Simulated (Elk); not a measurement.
# CdS (Hawleyite): optical spectra by all-electron TDDFT kernels and BSE

Aim: the absorption spectrum of CdS (Hawleyite) from independent particles, RPA, two TDDFT kernels and the Bethe-Salpeter equation.

Main program and level: Elk 11.2.3 (patched build); PBE with a scissors shift, linear response and BSE, all-electron APW+lo.

Most raw output is cut from this account.

### Step 1. The structure

It takes space group F-43m (No. 216, cubic). The conventional cell has a = 5.833 Å, b = 5.833 Å, c = 5.833 Å, α = 90.00°, β = 90.00°, γ = 90.00°. Cd has 4 S at 2.53 Å nearest. Nearest to S lie 4 Cd at 2.53 Å. Farther neighbours and most contacts between anions are not listed.

The cell and positions come from the Crystallography Open Database and are kept as given unless a step says otherwise.

### Step 2. Ground state

Input file elk.in:

```
tasks
  0

xctype
  20

rgkmax
  8.5

gmaxvr
  18.0

lmaxapw
  10

lmaxo
  8

nxlo
  2

lorbcnd
  .true.

autolinengy
  .true.

tshift
  .false.

ngridk
  6 6 6

swidth
  0.0005

maxscl
  80

sppath
  './'

avec
  -0.0000000000 5.5113862425 5.5113862425
  5.5113862425 -0.0000000000 5.5113862425
  5.5113862425 5.5113862425 -0.0000000000

atoms
  2
  'Cd.in'
  1
  0.0000000000 0.0000000000 0.0000000000
  'S.in'
  1
  0.2500000000 0.2500000000 0.2500000000
```

The run is started by

```console
$ OMP_NUM_THREADS=8 elk > log
```

Elapsed: 11 s, on 8 threads of Arm Neoverse V2, shared host; peak memory 0.23 GiB; 54 s of CPU time.

Gap 1.14 eV, least direct gap 1.14 eV on this mesh.

### Step 3. TB09 potential

The TB09 potential is fitted to give wider gaps than a GGA at the cost of a density functional; the difference of the two least direct gaps sets the scissors shift.

elk.in: that of step 2 with these lines changed.

```diff
@@ -4,3 +4,3 @@
 xctype
-  20
+  100 208 12
 
@@ -18,9 +18,3 @@
 
-nxlo
-  2
-
 lorbcnd
-  .true.
-
-autolinengy
   .true.
@@ -37,3 +31,12 @@
 maxscl
-  80
+  35
+
+mixtype
+  3
+
+epspot
+  1.e-5
+
+epsengy
+  1.0
```

The run is started by

```console
$ OMP_NUM_THREADS=8 elk > log
```

The job ended after 41 s (8 threads; peak memory 0.28 GiB).

Gap 2.69 eV, least direct gap 2.69 eV on this mesh. The potential's own target was not met, but the gap had settled. The shift taken is 1.545 eV.

### Step 4. Shifted mesh for spectra

Spectra converge faster on a mesh shifted off the symmetry points, so the states are solved again there.

elk.in: that of step 3 with these lines changed.

```diff
@@ -4,3 +4,3 @@
 xctype
-  100 208 12
+  20
 
@@ -18,3 +18,9 @@
 
+nxlo
+  2
+
 lorbcnd
+  .true.
+
+autolinengy
   .true.
@@ -25,3 +31,3 @@
 ngridk
-  6 6 6
+  4 4 4
 
@@ -31,12 +37,9 @@
 maxscl
-  35
+  80
 
-mixtype
-  3
+vkloff
+  0.05 0.15 0.25
 
-epspot
-  1.e-5
-
-epsengy
-  1.0
+nempty
+  10
```

The run is started by

```console
$ OMP_NUM_THREADS=8 elk > log
```

Wall time 24 s (8 threads); peak memory 0.25 GiB; 2.6 min of CPU time.

Gap 1.43 eV, least direct gap 1.43 eV on this mesh.

### Step 5. Independent particles

The simplest spectrum: a sum over transitions, no local fields.

elk.in: that of step 4 with these lines changed.

```diff
@@ -1,3 +1,4 @@
 tasks
-  0
+  120
+  121
 
@@ -33,8 +34,2 @@
 
-swidth
-  0.0005
-
-maxscl
-  80
-
 vkloff
@@ -44,2 +39,20 @@
   10
+
+swidth
+  0.00551
+
+scissor
+  0.05678
+
+gmaxrf
+  2.5
+
+wplot
+  233 100 0
+  0.0 0.4295
+
+optcomp
+  1 1
+  2 2
+  3 3
```

The run is started by

```console
$ OMP_NUM_THREADS=8 elk > log
```

The job ended after 1.4 s (8 threads; peak memory 0.16 GiB).

ε(0) = 5.76, tallest peak 12.8 at 7.22 eV.

### Step 6. RPA with local fields

Local fields come in through the Hartree kernel.

elk.in: that of step 5 with these lines changed.

```diff
@@ -1,4 +1,3 @@
 tasks
-  120
-  121
+  320
 
@@ -47,3 +46,3 @@
 gmaxrf
-  2.5
+  1.5
 
@@ -57,2 +56,5 @@
   3 3
+
+fxctype
+  1
```

The run is started by

```console
$ OMP_NUM_THREADS=8 elk > log
```

Wall time 2.7 s (8 threads); peak memory 0.17 GiB; 16 s of CPU time.

ε(0) = 5.33, tallest peak 9.95 at 7.22 eV.

### Step 7. Bootstrap kernel

The bootstrap kernel is long-ranged and tied to the screening, and can bind an exciton.

elk.in: that of step 6 with these lines changed.

```diff
@@ -58,3 +58,3 @@
 fxctype
-  1
+  210
```

The run is started by

```console
$ OMP_NUM_THREADS=8 elk > log
```

The job ended after 2.6 s (8 threads; peak memory 0.17 GiB).

ε(0) = 6.03, tallest peak 9.95 at 7.17 eV.

### Step 8. Adiabatic LDA kernel

A local kernel lacks the 1/q² term that binds excitons in a solid.

elk.in: that of step 7 with these lines changed.

```diff
@@ -58,3 +58,3 @@
 fxctype
-  210
+  3
```

The run is started by

```console
$ OMP_NUM_THREADS=8 elk > log
```

Run time: 4.2 s. Hardware: 8 threads; peak memory 0.17 GiB; 18 s of CPU time.

ε(0) = 5.46, tallest peak 10.5 at 7.22 eV.

### Step 9. Inverse dielectric matrix

The static inverse dielectric matrix screens the electron-hole attraction in the next steps.

elk.in: that of step 8 with these lines changed.

```diff
@@ -1,3 +1,3 @@
 tasks
-  320
+  180
 
@@ -46,3 +46,3 @@
 gmaxrf
-  1.5
+  2.5
 
@@ -56,5 +56,2 @@
   3 3
-
-fxctype
-  3
```

The run is started by

```console
$ OMP_NUM_THREADS=8 elk > log
```

Elapsed: 42 s, on 8 threads; peak memory 0.18 GiB; 5.1 min of CPU time.

### Step 10. BSE

Light makes an electron and a hole together. The Bethe-Salpeter equation adds their screened attraction and their exchange, in a window of bands around the gap.

elk.in: that of step 9 with these lines changed.

```diff
@@ -1,3 +1,5 @@
 tasks
-  180
+  185
+  186
+  187
 
@@ -57,2 +59,8 @@
 
+nvbse
+  3
+
+ncbse
+  3
+
 sppath
```

The run is started by

```console
$ OMP_NUM_THREADS=8 elk > log
```

Wall time 21 s (8 threads); peak memory 0.21 GiB; 2.9 min of CPU time.

ε(0) = 5.95, tallest peak 9.87 at 6.42 eV; lowest state 2.512 eV.

Broadening 0.15 eV; scissors 1.54 eV from TB09; shifted mesh; transition window only; mean of xx, yy and zz. Limits: finite bands, cutoff and mesh; coarse k mesh; exciton not shown settled in the k mesh. ε₂, BSE against photon energy; read off at these points:

photon energy (eV), ε₂, BSE and a bar:
```
    0.000       0.00 
    0.250       0.02 
    0.500       0.05 
    0.750       0.08 
    1.000       0.12 
    1.250       0.18 #
    1.500       0.27 #
    1.750       0.43 #
    2.000       0.83 ###
    2.250       2.30 #######
    2.500       8.89 ###########################
    2.750       4.58 ##############
    3.000       1.66 #####
    3.250       1.13 ###
    3.500       1.46 ####
    3.750       3.52 ###########
    4.000       9.49 #############################
    4.063       9.68 #############################
    4.250       9.05 ############################
    4.500       8.77 ###########################
    4.750       4.83 ###############
    4.966       5.77 ##################
    5.000       5.65 #################
    5.250       2.95 #########
    5.500       3.10 #########
    5.750       4.82 ###############
    6.000       5.80 ##################
    6.250       7.21 ######################
    6.420       9.87 ##############################
    6.500       8.74 ###########################
    6.750       7.09 ######################
    7.000       5.28 ################
    7.250       3.11 #########
    7.500       3.18 ##########
    7.750       3.71 ###########
    8.000       4.77 ##############
    8.250       4.57 ##############
    8.500       4.97 ###############
    8.628       5.37 ################
    8.750       5.01 ###############
    9.000       3.86 ############
    9.250       2.41 #######
    9.500       1.81 #####
    9.750       1.74 #####
   10.000       1.89 ######
   10.250       1.62 #####
   10.500       1.45 ####
   10.750       1.16 ####
   11.000       0.71 ##
   11.250       0.44 #
   11.500       0.32 #
```

### Step 11. BSE, triplet (no exchange term)

elk.in: that of step 10 with these lines changed.

```diff
@@ -65,2 +65,5 @@
 
+hxbse
+  .false.
+
 sppath
```

The run is started by

```console
$ OMP_NUM_THREADS=8 elk > log
```

It took 15 s on 8 threads; peak memory 0.2 GiB; 2 min of CPU time.

The lowest triplet lies at 2.489 eV; without spin-orbit coupling triplets are dark, so no spectrum is read.

### Step 12. BSE, no direct term

elk.in: that of step 11 with these lines changed.

```diff
@@ -65,3 +65,3 @@
 
-hxbse
+hdbse
   .false.
```

The run is started by

```console
$ OMP_NUM_THREADS=8 elk > log
```

The job ended after 7 s (8 threads; peak memory 0.21 GiB; 56 s of CPU time).

ε(0) = 4.89, tallest peak 10.8 at 7.27 eV; lowest state 2.990 eV.

### Step 13. BSE, fewer transitions

elk.in: that of step 12 with these lines changed.

```diff
@@ -60,9 +60,6 @@
 nvbse
-  3
+  2
 
 ncbse
-  3
-
-hdbse
-  .false.
+  2
```

The run is started by

```console
$ OMP_NUM_THREADS=8 elk > log
```

Wall time 15 s (8 threads); peak memory 0.2 GiB.

ε(0) = 5.28, tallest peak 9.55 at 6.42 eV; lowest state 2.514 eV.

### Step 14. BSE, beyond Tamm-Dancoff

elk.in: that of step 13 with these lines changed.

```diff
@@ -60,6 +60,9 @@
 nvbse
-  2
+  3
 
 ncbse
-  2
+  3
+
+bsefull
+  .true.
```

The run is started by

```console
$ OMP_NUM_THREADS=8 elk > log
```

Elapsed: 39 s, on 8 threads; peak memory 0.22 GiB; 4.3 min of CPU time.

ε(0) = 5.96, tallest peak 10.0 at 6.42 eV; lowest state 2.511 eV.

### Step 15. BSE, another G cutoff than the screening file's

elk.in: that of step 14 with these lines changed.

```diff
@@ -48,3 +48,3 @@
 gmaxrf
-  2.5
+  3.5
 
@@ -64,5 +64,2 @@
   3
-
-bsefull
-  .true.
```

The run is started by

```console
$ OMP_NUM_THREADS=8 elk > log
```

Run time: 6.3 s. Hardware: 8 threads; peak memory 0.21 GiB.

The run stopped with an error after 6.3 s.

The program's words: Error(getcfgq): the file is not of this copy's label : EPSINV.OUT make it anew with this program Program received signal SIGSEGV: Segmentation fault - invalid memory reference.

The fault put into this input: another G cutoff than the screening file's.

### Step 16. The spectra together

All on the shifted 4×4×4 mesh, broadened by 0.15 eV. Times are wall times on 8 threads of Arm Neoverse V2, shared host, good to a factor of about two. BSE times leave out the screening step.

```csv
level,ε(0),tallest peak (eV),height,lowest state (eV),binding (eV),time
independent particles,5.76,7.22,12.8,-,-,1.4 s
RPA with local fields,5.33,7.22,9.95,-,-,2.7 s
bootstrap kernel,6.03,7.17,9.95,-,-,2.6 s
adiabatic LDA kernel,5.46,7.22,10.5,-,-,4.2 s
BSE,5.95,6.42,9.87,2.512,0.465,21 s
"BSE, triplet (no exchange term)",-,-,-,2.489,0.488,15 s
"BSE, no direct term",4.89,7.27,10.8,2.990,-0.013,7 s
"BSE, fewer transitions",5.28,6.42,9.55,2.514,0.463,15 s
"BSE, beyond Tamm-Dancoff",5.96,6.42,10.0,2.511,0.466,39 s
```

### Step 17. Outcome

```json
{"PBE gap": "1.14 eV", "TB09 gap": "2.69 eV (loop not fully converged; the shift rests on it)", "lowest exciton, BSE": "2.51 eV (not settled in the k mesh)", "kernel nearest to BSE": "bootstrap kernel"}
```

**Reading.** Judged by the weight under ε₂ up to 1 eV above the direct gap, bootstrap kernel comes nearest to BSE (72 % of it); the others hold 52 % (RPA with local fields), 51 % (adiabatic LDA kernel) and 50 % (independent particles). BSE puts the lowest exciton at 2.51 eV, 0.47 eV under the least direct gap on this mesh; one mesh cell's Coulomb term is 0.52 eV, so the binding is not shown settled. Local fields lower ε(0) from 5.76 to 5.33. BSE gives 5.95 from its narrow window of bands, against 4.89 without the direct term. No kernel puts its tallest peak under the direct gap; smaller peaks under it are not judged by this test. The variant «triplet (no exchange term)» moves the lowest state by −0.023 eV. The variant «no direct term» moves the lowest state by +0.479 eV. The variant «fewer transitions» moves the lowest state by +0.003 eV. The variant «beyond Tamm-Dancoff» moves the lowest state by under 1 meV. The mesh is coarse, so peak shapes are jagged and only trends between levels carry over. The shifted mesh breaks the symmetry, so axes that should agree can differ.

[Paths, hosts, dates, memory and timing lines, banners, echoed tables and standing remarks are left out of the program output.]

[Logs are printed without paths, hosts, clocks, repeated set-up lines and the standing remarks that a program may print on its own settings, such as how far it seeks lower states.]

[Runs of the session that timed out or met a known fault of the program may be left out.]

[Hosts, paths, dates, database ids (printed as entryN), source tags and the programs' standing remarks are cut or masked in the printed files.]
